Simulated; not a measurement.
# Charge state 0 of Ni_Ca in CaO (Fm-3m)

Aim: the structure, spin and electronic states of Ni_Ca in CaO (Fm-3m) with charge 0. The model is a cell of 54 host atoms with 1 Ca taken out and 1 Ni put in.

Main program and level: unnamed code; plane-wave PAW DFT, r2SCAN; relaxation and single points of a defect supercell.

**1. Set-up**

The cell holds 54 atoms: 26 Ca, 27 O and 1 Ni. Its edges and angles: a = 10.173 Å, b = 10.173 Å, c = 10.173 Å, α = 60.0°, β = 60.0°, γ = 60.0°. It derives from CaO (space group Fm-3m). Nearest the centre at fractional (0.667, 0.667, 0.333): Ni51 at 0.00 Å, O28 at 2.40 Å, O44 at 2.40 Å, O32 at 2.40 Å, O34 at 2.40 Å, O46 at 2.40 Å, O50 at 2.40 Å, Ca21 at 3.39 Å.

The host's dielectric constants go in as inputs: 3.85 for the electrons alone, 16.67 with the ions, computed on the host (DFPT, PBEsol, on the r2SCAN cell), and a cell off the functional's own equilibrium shifts the ionic part.

The cell's shortest repeat is 10.2 Å.

The total moment is held at 2 μB.

**2. Geometry, r2SCAN**

Random displacements of about 0.05 Å break the site symmetry at the start, so that the relaxation can reach a distorted minimum if there is one. Forces are taken at one point at (¼, ¼, ¼). The moment is locked at 2 μB to get this spin state; other moments, where tried, are runs of their own.

The input, q0_M2.relax/input.yaml:

```yaml
crystal:
  lattice:
    - [0.0, 7.19307716, 7.19307716]
    - [7.19307716, 0.0, 7.19307716]
    - [7.19307716, 7.19307716, 0.0]
  atoms:
    - { symbol: Ca, position: [0.0, 0.0, 0.0] }
    - { symbol: O, position: [0.16666667, 0.16666667, 0.16666667] }
    - { symbol: Ca, position: [0.0, 0.0, 0.33333333] }
    - { symbol: O, position: [0.16666667, 0.16666667, 0.5] }
    - { symbol: Ca, position: [0.0, 0.0, 0.66666667] }
    - { symbol: O, position: [0.16666667, 0.16666667, 0.83333333] }
    - { symbol: Ca, position: [0.0, 0.33333333, 0.0] }
    - { symbol: O, position: [0.16666667, 0.5, 0.16666667] }
    - { symbol: Ca, position: [0.0, 0.33333333, 0.33333333] }
    - { symbol: O, position: [0.16666667, 0.5, 0.5] }
    - { symbol: Ca, position: [0.0, 0.33333333, 0.66666667] }
    - { symbol: O, position: [0.16666667, 0.5, 0.83333333] }
    - { symbol: Ca, position: [0.0, 0.66666667, 0.0] }
    - { symbol: O, position: [0.16666667, 0.83333333, 0.16666667] }
    - { symbol: Ca, position: [0.0, 0.66666667, 0.33333333] }
    - { symbol: O, position: [0.16666667, 0.83333333, 0.5] }
    - { symbol: Ca, position: [0.0, 0.66666667, 0.66666667] }
    - { symbol: O, position: [0.16666667, 0.83333333, 0.83333333] }
    - { symbol: Ca, position: [0.33333333, 0.0, 0.0] }
    - { symbol: O, position: [0.5, 0.16666667, 0.16666667] }
    - { symbol: Ca, position: [0.33333333, 0.0, 0.33333333] }
    - { symbol: O, position: [0.5, 0.16666667, 0.5] }
    - { symbol: Ca, position: [0.33333333, 0.0, 0.66666667] }
    - { symbol: O, position: [0.5, 0.16666667, 0.83333333] }
    - { symbol: Ca, position: [0.33333333, 0.33333333, 0.0] }
    - { symbol: O, position: [0.5, 0.5, 0.16666667] }
    - { symbol: Ca, position: [0.33333333, 0.33333333, 0.33333333] }
    - { symbol: O, position: [0.5, 0.5, 0.5] }
    - { symbol: Ca, position: [0.33333333, 0.33333333, 0.66666667] }
    - { symbol: O, position: [0.5, 0.5, 0.83333333] }
    - { symbol: Ca, position: [0.33333333, 0.66666667, 0.0] }
    - { symbol: O, position: [0.5, 0.83333333, 0.16666667] }
    - { symbol: Ca, position: [0.33333333, 0.66666667, 0.33333333] }
    - { symbol: O, position: [0.5, 0.83333333, 0.5] }
    - { symbol: Ca, position: [0.33333333, 0.66666667, 0.66666667] }
    - { symbol: O, position: [0.5, 0.83333333, 0.83333333] }
    - { symbol: Ca, position: [0.66666667, 0.0, 0.0] }
    - { symbol: O, position: [0.83333333, 0.16666667, 0.16666667] }
    - { symbol: Ca, position: [0.66666667, 0.0, 0.33333333] }
    - { symbol: O, position: [0.83333333, 0.16666667, 0.5] }
    - { symbol: Ca, position: [0.66666667, 0.0, 0.66666667] }
    - { symbol: O, position: [0.83333333, 0.16666667, 0.83333333] }
    - { symbol: Ca, position: [0.66666667, 0.33333333, 0.0] }
    - { symbol: O, position: [0.83333333, 0.5, 0.16666667] }
    - { symbol: Ca, position: [0.66666667, 0.33333333, 0.33333333] }
    - { symbol: O, position: [0.83333333, 0.5, 0.5] }
    - { symbol: Ca, position: [0.66666667, 0.33333333, 0.66666667] }
    - { symbol: O, position: [0.83333333, 0.5, 0.83333333] }
    - { symbol: Ca, position: [0.66666667, 0.66666667, 0.0] }
    - { symbol: O, position: [0.83333333, 0.83333333, 0.16666667] }
    - { symbol: Ni, position: [0.66666667, 0.66666667, 0.33333333], spin: 2.0 }
    - { symbol: O, position: [0.83333333, 0.83333333, 0.5] }
    - { symbol: Ca, position: [0.66666667, 0.66666667, 0.66666667] }
    - { symbol: O, position: [0.83333333, 0.83333333, 0.83333333] }
  host:
    repeats: [3, 3, 3]
    atoms:
      - { symbol: Ca, position: [0.0, 0.0, 0.0] }
      - { symbol: O, position: [0.5, 0.5, 0.5] }
basis:
  ecutwfc: 500
  xc_grid: 2
hamiltonian:
  xc: r2scan
  pseudopotentials: { kind: paw, paw: { folder: soft_1 } }
kpoints:
  mp_grid: { grid: [1, 1, 1], shift: [0.25, 0.25, 0.25] }
magnetization:
  spin_polarized: true
  initial_magnetization: 2
  spin_locking: { lock_magnetization: hard }
scf:
  occupations: { method: fixed }
  max_iter: 80
output:
  forces: true
  charged_corrections:
    epsilon: 3.85
    static_epsilon: 16.67
    defect_position: [0.666667, 0.666667, 0.333333]
relax:
  f_tol: 0.02
  max_steps: 80
  random_displacement: { amplitude: 0.05, seed: 5677 }
checkpoint:
  write: "../q0_M2.relax.run"
  compress: false
  write_wavefunctions: true
  write_every: 100000
```

On the command line:

```sh
$ dft run input.yaml --threads 4 --pin off --max-ram 15073MiB --backend cpu --events-out ev --progress --plain --runs-dir out
```

Numbers of over 12 decimals in the logs are rounded to 6 here.

Output:

```text
[... repeated set-up lines and file paths are left out, and long positions are rounded to six places ...]
Warning: This run holds its total moment fixed (magnetization.spin_locking.lock_magnetization: hard) and mixes its density by anderson or broyden (scf.mixing.algorithm, typed or taken by auto). [...]
Engine: dft, aarch64-unknown-linux-gnu
Pseudopotentials: kind: paw
Pseudopotential: Ca, paw, valence charge 10, recommended cutoff 500 eV (meta_gga), soft_1/Ca.paw
Pseudopotential: O, paw, valence charge 6, recommended cutoff 500 eV (meta_gga), soft_1/O.paw
Pseudopotential: Ni, paw, valence charge 18, recommended cutoff 500 eV (meta_gga), soft_1/Ni.paw
Functional definition: r2SCAN
  parameter k0 = 0.174
  parameter k1 = 0.065
  parameter a1 = 4.9479
  exchange = r2scan_x(k0 = k0, k1 = k1, a1 = a1)
  correlation = r2scan_c
Crystal: 54 atoms, lattice volume = 744.345 Å³
Basis set: ecut = 500 eV, 18883 PW (Γ), exchange–correlation on 150×150×150 points (8 copies of the dense FFT grid, shifted against one another)
Bands: 275, of which v1, the nominal top of the filled ones, is band 220 counted from 1 (219 counted from 0)
Symmetry: 1 space group operations
k-points: 1
Non-local potential: Ca, projectors of the file, l = 0: 3, l = 1: 2, l = 2: 2
Non-local potential: O, projectors of the file, l = 0: 2, l = 1: 2, l = 2: 1
Non-local potential: Ni, projectors of the file, l = 0: 3, l = 1: 2, l = 2: 3, l = 3: 1
PAW form: soft (Blöchl's): semilocal exchange-correlation on the pseudo side does not see the compensation charge
PAW frozen core: Ca, regenerated for the run's functional (the file was generated under x = pbe(κ = 0.804, μ = 0.219515), c = pbe(β = 0.066725))
PAW frozen core: O, regenerated for the run's functional (the file was generated under x = pbe(κ = 0.804, μ = 0.219515), c = pbe(β = 0.066725))
PAW frozen core: Ni, regenerated for the run's functional (the file was generated under x = pbe(κ = 0.804, μ = 0.219515), c = pbe(β = 0.066725))
PAW one-centre angular grid: Ca, 302 points (default); XC on 160 Gauss nodes
PAW one-centre angular grid: O, 302 points (default); XC on 160 Gauss nodes
PAW one-centre angular grid: Ni, 590 points (default); XC on 160 Gauss nodes
Initial density: superposition of atomic densities (chi_scale 0.1, normalization cell, long waves kept (reshape's long-wave potential 0.32 eV rms))
Starting moments: Σ|m| = 2 μB on 1 of 54 sites
Initial wavefunctions: pseudopotential atomic-orbital guess
Functional: x = r2scan, c = r2scan; τ floored in thin density (d = 2e-4 eV/Å³)
SCF iter   1: F=—  HF=-68670.896242 eV  |F-HF|=—  |Δ(HF+E_count)|=         —  Δρ=1.16e-1 (↑8.43e-2 ↓1.16e-1)  dr2=4.12e2  dr2_τ=7.91e-1  dr2_m=2.49e0  M=2.000 μB ∫|m|=4.074 μB  β_m=1.20  ethr=3.10e-3  ⟨swp⟩=7.5  Hψ=2346  notcnv=0  defer=100
preconditioner: auto → Resta (q_TF=auto, 2.499 Å⁻¹)  ε∞=3.3  [insulator: Δε(μ)=0.039 eV  Ē_g=17.616 eV  n_scr=180 (ndim 8)  ℏωp=26.5 eV  f_vac=0.000  ε∞_Penn≈3.3]
spin=Collinear: Resta preconditioning applied to the charge; magnetization (m = ρ↑ − ρ↓) channel mixes plain (no charge-response kernel on spin).
SCF iter   2: F=—  HF=-68691.458821 eV  |F-HF|=—  |Δ(HF+E_count)|=    2.06e1  Δρ=1.42e-1 (↑3.79e-2 ↓1.42e-1)  dr2=1.58e2  dr2_τ=7.23e-1  dr2_m=2.15e1  M=2.000 μB ∫|m|=2.173 μB  β_m=1.20  ethr=3.10e-3  ⟨swp⟩=4.5  Hψ=2610  notcnv=0  defer=106  κ⁻¹=1.0e0(r=1)
SCF iter   3: F=—  HF=-68661.084269 eV  |F-HF|=—  |Δ(HF+E_count)|=    3.04e1  Δρ=6.60e-2 (↑4.25e-2 ↓6.60e-2)  dr2=6.92e1  dr2_τ=2.48e-1  dr2_m=1.21e0  M=2.000 μB ∫|m|=2.215 μB  β_m=1.20  ethr=3.10e-3  ⟨swp⟩=3.5  Hψ=1439  notcnv=0  defer=105  κ⁻¹=1.3e-2(r=2)
SCF iter   4: F=—  HF=-68656.055540 eV  |F-HF|=—  |Δ(HF+E_count)|=    5.03e0  Δρ=3.30e-2 (↑1.53e-2 ↓3.30e-2)  dr2=7.53e0  dr2_τ=1.11e-1  dr2_m=2.76e0  M=2.000 μB ∫|m|=2.595 μB  β_m=1.20  ethr=3.10e-3  ⟨swp⟩=3.5  Hψ=1061  notcnv=0  defer=104  κ⁻¹=6.5e-3(r=3)
SCF iter   5: F=—  HF=-68656.378363 eV  |F-HF|=—  |Δ(HF+E_count)|=   3.23e-1  Δρ=1.04e-2 (↑1.04e-2 ↓1.03e-2)  dr2=3.16e0  dr2_τ=3.38e-2  dr2_m=1.31e-2  M=2.000 μB ∫|m|=2.310 μB  β_m=1.20  ethr=1.71e-3  ⟨swp⟩=2.5  Hψ=1043  notcnv=0  defer=101  κ⁻¹=1.3e-3(r=4)
SCF iter   6: F=—  HF=-68657.531383 eV  |F-HF|=—  |Δ(HF+E_count)|=    1.15e0  Δρ=7.37e-3 (↑7.37e-3 ↓5.81e-3)  dr2=1.13e0  dr2_τ=1.48e-2  dr2_m=3.16e-2  M=2.000 μB ∫|m|=2.252 μB  β_m=1.20  ethr=7.18e-4  ⟨swp⟩=3.0  Hψ=1336  notcnv=0  defer=105  κ⁻¹=3.7e-4(r=5)
SCF iter   7: F=—  HF=-68658.166550 eV  |F-HF|=—  |Δ(HF+E_count)|=   6.35e-1  Δρ=9.33e-3 (↑2.56e-3 ↓9.33e-3)  dr2=7.16e-1  dr2_τ=5.18e-3  dr2_m=1.19e-1  M=2.000 μB ∫|m|=2.210 μB  β_m=1.20  ethr=2.56e-4  ⟨swp⟩=2.5  Hψ=971  notcnv=0  defer=105  κ⁻¹=1.1e-4(r=6)
SCF iter   8: F=—  HF=-68658.120344 eV  |F-HF|=—  |Δ(HF+E_count)|=   4.62e-2  Δρ=2.81e-3 (↑1.54e-3 ↓2.81e-3)  dr2=8.48e-2  dr2_τ=1.07e-3  dr2_m=1.24e-2  M=2.000 μB ∫|m|=2.169 μB  β_m=1.20  ethr=1.63e-4  ⟨swp⟩=2.5  Hψ=900  notcnv=0  defer=106  κ⁻¹=1.3e-5(r=7)
SCF iter   9: F=—  HF=-68658.123059 eV  |F-HF|=—  |Δ(HF+E_count)|=   2.71e-3  Δρ=1.52e-3 (↑7.25e-4 ↓1.52e-3)  dr2=1.29e-2  dr2_τ=3.08e-4  dr2_m=4.36e-3  M=2.000 μB ∫|m|=2.161 μB  β_m=1.20  ethr=1.93e-5  ⟨swp⟩=2.5  Hψ=1035  notcnv=0  defer=106  κ⁻¹=5.9e-6(r=8)
SCF iter  10: F=—  HF=-68658.125644 eV  |F-HF|=—  |Δ(HF+E_count)|=   2.59e-3  Δρ=3.72e-4 (↑3.02e-4 ↓3.72e-4)  dr2=1.69e-3  dr2_τ=4.66e-5  dr2_m=1.44e-4  M=2.000 μB ∫|m|=2.166 μB  β_m=1.20  ethr=2.93e-6  ⟨swp⟩=2.5  Hψ=903  notcnv=0  defer=106  κ⁻¹=7.1e-6(r=8)
SCF iter  11: F=—  HF=-68658.128082 eV  |F-HF|=—  |Δ(HF+E_count)|=   2.44e-3  Δρ=1.67e-4 (↑1.52e-4 ↓1.67e-4)  dr2=4.10e-4  dr2_τ=1.31e-5  dr2_m=1.30e-5  M=2.000 μB ∫|m|=2.161 μB  β_m=1.20  ethr=3.85e-7  ⟨swp⟩=2.0  Hψ=940  notcnv=0  defer=106  κ⁻¹=3.4e-6(r=8)
SCF iter  12: F=—  HF=-68658.128512 eV  |F-HF|=—  |Δ(HF+E_count)|=   4.30e-4  Δρ=8.81e-5 (↑7.79e-5 ↓8.81e-5)  dr2=1.30e-4  dr2_τ=3.32e-6  dr2_m=2.23e-6  M=2.000 μB ∫|m|=2.162 μB  β_m=1.20  ethr=9.33e-8  ⟨swp⟩=2.0  Hψ=894  notcnv=0  defer=106  κ⁻¹=4.5e-6(r=8)
SCF iter  13: F=-68658.128600 eV  HF=-68658.128598 eV  |F-HF|=1.53e-6  |Δ(HF+E_count)|=   8.62e-5  Δρ=3.67e-5 (↑2.19e-5 ↓3.67e-5)  dr2=8.89e-6  dr2_τ=2.64e-7  dr2_m=1.73e-6  M=2.000 μB ∫|m|=2.163 μB  ethr=2.27e-9  ⟨swp⟩=2.5  Hψ=1814  notcnv=0
SCF 1 converged in 13 iterations: F = -68658.128600 eV  dr2 = 8.89e-6
  greatest PAW one-centre occupation: 1.002 electrons in one spin orbital (limit 2), on the Ni atom at site 50 (counted from 0), in its partial waves of l = 1
[...]
relax step   4: F+E_penalty+E_count = -68658.89726510 eV  Δ(F+E_penalty+E_count) = -9.278e-2 eV  max|allowed force component| = 3.331e-2 eV/Å  Δτ_max = 0.0552 Å  (8 SCF iters, dr2 threshold 4.94e-6 eV, accepted)
SCF iter   1: F=—  HF=-68658.866968 eV  |F-HF|=—  |Δ(HF+E_count)|=         —  Δρ=1.43e-3 (↑2.96e-4 ↓1.43e-3)  dr2=3.82e-3  dr2_τ=1.39e-2  dr2_m=3.64e-3  M=2.000 μB ∫|m|=2.153 μB  β_m=1.20  ethr=4.93e-6  ⟨swp⟩=5.0  Hψ=1210  notcnv=0  defer=106
SCF iter   2: F=—  HF=-68658.894891 eV  |F-HF|=—  |Δ(HF+E_count)|=   2.79e-2  Δρ=5.93e-4 (↑5.93e-4 ↓4.32e-4)  dr2=1.39e-3  dr2_τ=8.30e-5  dr2_m=7.66e-5  M=2.000 μB ∫|m|=2.153 μB  β_m=1.20  ethr=8.69e-7  ⟨swp⟩=2.5  Hψ=1037  notcnv=0  defer=106  κ⁻¹=1.0e0(r=1)
SCF iter   3: F=—  HF=-68658.895700 eV  |F-HF|=—  |Δ(HF+E_count)|=   8.08e-4  Δρ=3.73e-4 (↑3.52e-4 ↓3.73e-4)  dr2=7.12e-4  dr2_τ=4.22e-5  dr2_m=2.18e-6  M=2.000 μB ∫|m|=2.153 μB  β_m=1.20  ethr=3.16e-7  ⟨swp⟩=2.0  Hψ=893  notcnv=0  defer=99  κ⁻¹=1.1e-2(r=2)
SCF iter   4: F=—  HF=-68658.896411 eV  |F-HF|=—  |Δ(HF+E_count)|=   7.12e-4  Δρ=1.36e-4 (↑1.36e-4 ↓1.08e-4)  dr2=9.59e-5  dr2_τ=4.23e-6  dr2_m=3.92e-6  M=2.000 μB ∫|m|=2.153 μB  β_m=1.20  ethr=1.62e-7  ⟨swp⟩=2.0  Hψ=894  notcnv=0  defer=99  κ⁻¹=4.6e-3(r=3)
SCF iter   5: F=—  HF=-68658.898005 eV  |F-HF|=—  |Δ(HF+E_count)|=   1.59e-3  Δρ=3.23e-5 (↑3.04e-5 ↓3.23e-5)  dr2=1.42e-5  dr2_τ=2.79e-7  dr2_m=4.82e-8  M=2.000 μB ∫|m|=2.153 μB  β_m=1.20  ethr=2.18e-8  ⟨swp⟩=2.0  Hψ=894  notcnv=0  defer=98  κ⁻¹=2.8e-4(r=4)
SCF iter   6: F=—  HF=-68658.898009 eV  |F-HF|=—  |Δ(HF+E_count)|=   3.96e-6  Δρ=1.69e-5 (↑1.69e-5 ↓1.59e-5)  dr2=4.10e-6  dr2_τ=9.30e-8  dr2_m=3.15e-8  M=2.000 μB ∫|m|=2.153 μB  β_m=1.20  ethr=3.22e-9  ⟨swp⟩=2.0  Hψ=892  notcnv=0  defer=98  κ⁻¹=9.0e-5(r=5)
SCF iter   7: F=—  HF=-68658.898010 eV  |F-HF|=—  |Δ(HF+E_count)|=   1.21e-6  Δρ=7.06e-6 (↑6.65e-6 ↓7.06e-6)  dr2=4.51e-7  dr2_τ=1.58e-8  dr2_m=6.31e-9  M=2.000 μB ∫|m|=2.153 μB  β_m=1.20  ethr=9.32e-10  ⟨swp⟩=2.0  Hψ=892  notcnv=0  defer=98  κ⁻¹=1.6e-5(r=6)
SCF iter   8: F=—  HF=-68658.898011 eV  |F-HF|=—  |Δ(HF+E_count)|=   4.44e-7  Δρ=4.95e-6 (↑4.37e-6 ↓4.95e-6)  dr2=1.51e-7  dr2_τ=5.13e-9  dr2_m=2.06e-9  M=2.000 μB ∫|m|=2.153 μB  β_m=1.20  ethr=2.27e-11  ⟨swp⟩=4.0  Hψ=1658  notcnv=0  κ⁻¹=3.7e-6(r=7)
SCF iter   9: F=-68658.898011 eV  HF=-68658.898011 eV  |F-HF|=1.69e-7  |Δ(HF+E_count)|=   3.37e-7  Δρ=3.08e-6 (↑2.53e-6 ↓3.08e-6)  dr2=4.69e-8  dr2_τ=1.23e-9  dr2_m=1.26e-9  M=2.000 μB ∫|m|=2.153 μB  ethr=2.27e-11  ⟨swp⟩=3.5  Hψ=1655  notcnv=0
SCF 5 converged in 9 iterations: F = -68658.898011 eV  dr2 = 4.69e-8
relax step   5: F+E_penalty+E_count = -68658.89801129 eV  Δ(F+E_penalty+E_count) = -7.462e-4 eV  max|allowed force component| = 3.432e-3 eV/Å  Δτ_max = 0.0210 Å  (9 SCF iters, accepted)
NSCF: frozen V_eff on 1 k-points
the band table was solved once a step of the walk had ended and its energy, with any forces and stress, was formed, with the checks that follow a solve (2513 applications of the Hamiltonian). They found nothing against the state; [...]
iter 1 solved again at ethr=1.07e-11 eV; its pass at ethr=3.10e-3 eV (dr2=4.70e-8 eV) is discarded
SCF iter   1: F=—  HF=-68658.898011 eV  |F-HF|=—  |Δ(HF+E_count)|=         —  Δρ=3.08e-6 (↑2.53e-6 ↓3.08e-6)  dr2=4.69e-8  dr2_τ=1.23e-9  dr2_m=1.26e-9  M=2.000 μB ∫|m|=2.153 μB  β_m=1.20  ethr=1.07e-11  ⟨swp⟩=2.0  Hψ=1534  notcnv=0
SCF iter   2: F=-68658.898011 eV  HF=-68658.898011 eV  |F-HF|=1.34e-7  |Δ(HF+E_count)|=   8.73e-8  Δρ=2.63e-6 (↑2.04e-6 ↓2.63e-6)  dr2=3.08e-8  dr2_τ=7.27e-10  dr2_m=9.11e-10  M=2.000 μB ∫|m|=2.153 μB  ethr=1.07e-11  ⟨swp⟩=3.0  Hψ=1353  notcnv=0
SCF 6 converged in 2 iterations: F = -68658.898011 eV  dr2 = 3.08e-8
NSCF: frozen V_eff on 1 k-points
the band table was solved once a step of the walk had ended and its energy, with any forces and stress, was formed, with the checks that follow a solve (1772 applications of the Hamiltonian). They found nothing against the state; [...]
SCF converged after 2 iterations
Stability not checked: this state was not tested for a lower state beside it, because the mixer in use, unlike msr1, does not test its closes by its own steps (another_mixer; see scf.mixing.algorithm and scf.lower_state_search)
Magnetization: 2.0000 μB (221.0000 up, 219.0000 down)
Absolute magnetization: 2.1467 μB (∫|ρ↑−ρ↓|, with the PAW one-centre terms)
Spin contamination: 0.0039 ħ² per cell (⟨S²⟩ above its minimum at these occupations)
Per-site moments (μB) at R_I (Å): [(0.00161636, 0.986755), (0.000361461, 0.986912), (-1.6242587280740743e-5, 0.989445), [... 51 left out ...]
Free energy (F): -68658.898011 eV
Harris-Foulkes:  -68658.898011 eV  (|F-HF|=1.34e-7)
Internal energy: -68658.898011 eV  (E = F + TS)
E sigma→0 (E₀):  -68658.898011 eV
Fermi energy:    7.456678 (↑ 7.456678, ↓ 7.437511) eV
--- Per-component energies (eV) ---
  E_band       = -3433.370043
  E_kinetic    = 11583.482028
  E_local      = -27896.667136  (includes V_loc(G=0)·N_el)
  E_nonlocal   = 3615.719965
  E_hartree    = 10053.242024
  E_xc         = -5378.553692
  E_vxc        = -7664.736369  (∫ρ·V_xc dr)
  E_paw        = -28764.549027  (= ΣΔE_a)
  E_vpaw       = -3649.610309  (= ΣTr[D̂ρ^β])
  E_aug_tail   = 0.007594  (compensation charges beyond the density's cutoff)
  E_vtau       = 471.951266  (kinetic-family band-sum trace: ∫τ·v_τ [+ j·A + Jᵃ·Aᵃ] dr)
  E_ewald      = -31864.679987
  E_core_change = -6.899782  (= ΣΔE_core)
  E_smearing   = -0.000000  (= −TS)
  E_closure    = -0.000000  (closes the sum)
  Σ components = -68658.898011   (vs F -68658.898011, Δ=0.00e0)
--- Forces (eV/Å), atoms counted from 1 ---
  atom   1  Ca    -0.00089509     0.00005362     0.00037814
  atom   2  O     -0.00134932    -0.00034165     0.00109347
  [... 25 atoms left out ...]
  atom  28  O     -0.00073838     0.00010790     0.00145512
  [... 3 atoms left out ...]
  atom  32  O      0.00094546    -0.00026243    -0.00209171
  atom  33  Ca    -0.00137061    -0.00001494    -0.00006473
  atom  34  O     -0.00175031    -0.00030297     0.00079720
  atom  35  Ca    -0.00097842    -0.00042927     0.00013941
  [... 8 atoms left out ...]
  atom  44  O     -0.00103972     0.00169328    -0.00050783
  atom  45  Ca    -0.00143973    -0.00021170     0.00037919
  atom  46  O     -0.00315714    -0.00065270     0.00154613
  [... 3 atoms left out ...]
  atom  50  O     -0.00021008     0.00222276     0.00119788
  atom  51  Ni     0.00040115     0.00318132    -0.00098984
  [... 3 atoms left out ...]
  max |Σ_I F_I| component: 5.77e-2 eV/Å
--- Band table (eV) ---
  k-point 0 ↑: bands = ["-100.1235", "-58.9889", "-58.9888", "-58.9821", [... 267 left out ...] "15.7409", "15.8140", "15.8141", "15.8309"]
  k-point 0 ↓: bands = ["-97.0518", "-56.0554", "-56.0552", "-56.0552", [... 267 left out ...] "15.7604", "15.8176", "15.8176", "15.8349"]
--- Relaxed structure (5 steps of the walk, 4 accepted, 0 SCFs on fresh bases) ---
  F+E_penalty+E_count = -68658.89801129 eV   max|allowed force component| = 3.432e-3 eV/Å
  atoms:
    - { symbol: Ca, position: [0.000674, -0.000219, -0.000746] }
    - { symbol: O, position: [0.167417, 0.166552, 0.165205] }
    [... 25 atoms left out ...]
    - { symbol: O, position: [0.507013, 0.506245, 0.492842] }
    [... 3 atoms left out ...]
    - { symbol: O, position: [0.507165, 0.826732, 0.172317] }
    - { symbol: Ca, position: [0.337718, 0.666506, 0.332551] }
    - { symbol: O, position: [0.507065, 0.826895, 0.492919] }
    - { symbol: Ca, position: [0.337689, 0.666555, 0.662263] }
    [... 8 atoms left out ...]
    - { symbol: O, position: [0.827564, 0.506299, 0.172274] }
    - { symbol: Ca, position: [0.667353, 0.336888, 0.332546] }
    - { symbol: O, position: [0.827670, 0.506273, 0.492988] }
    [... 3 atoms left out ...]
    - { symbol: O, position: [0.827580, 0.826831, 0.172373] }
    - { symbol: Ni, position: [0.667260, 0.666716, 0.332419] }
    [... 3 atoms left out ...]
```

It took 4.2 min on 4 threads of Arm Neoverse V1, shared host; peak memory 3.3 GiB.

(Part 1 of 2 ends here.)

[Logs are printed without paths, hosts, clocks, repeated set-up lines and the standing remarks that a program may print on its own settings, such as how far it seeks lower states.]

[Hosts, paths, dates, database ids (printed as entryN), source tags and the programs' standing remarks are cut or masked in the printed files.]

[A defect's name tells the site on which it was built; relaxed atoms can leave that site.]

[For some hosts the program warned that the k-mesh of the response run may be too coarse for force constants and the static dielectric constant; such warnings are not shown here.]
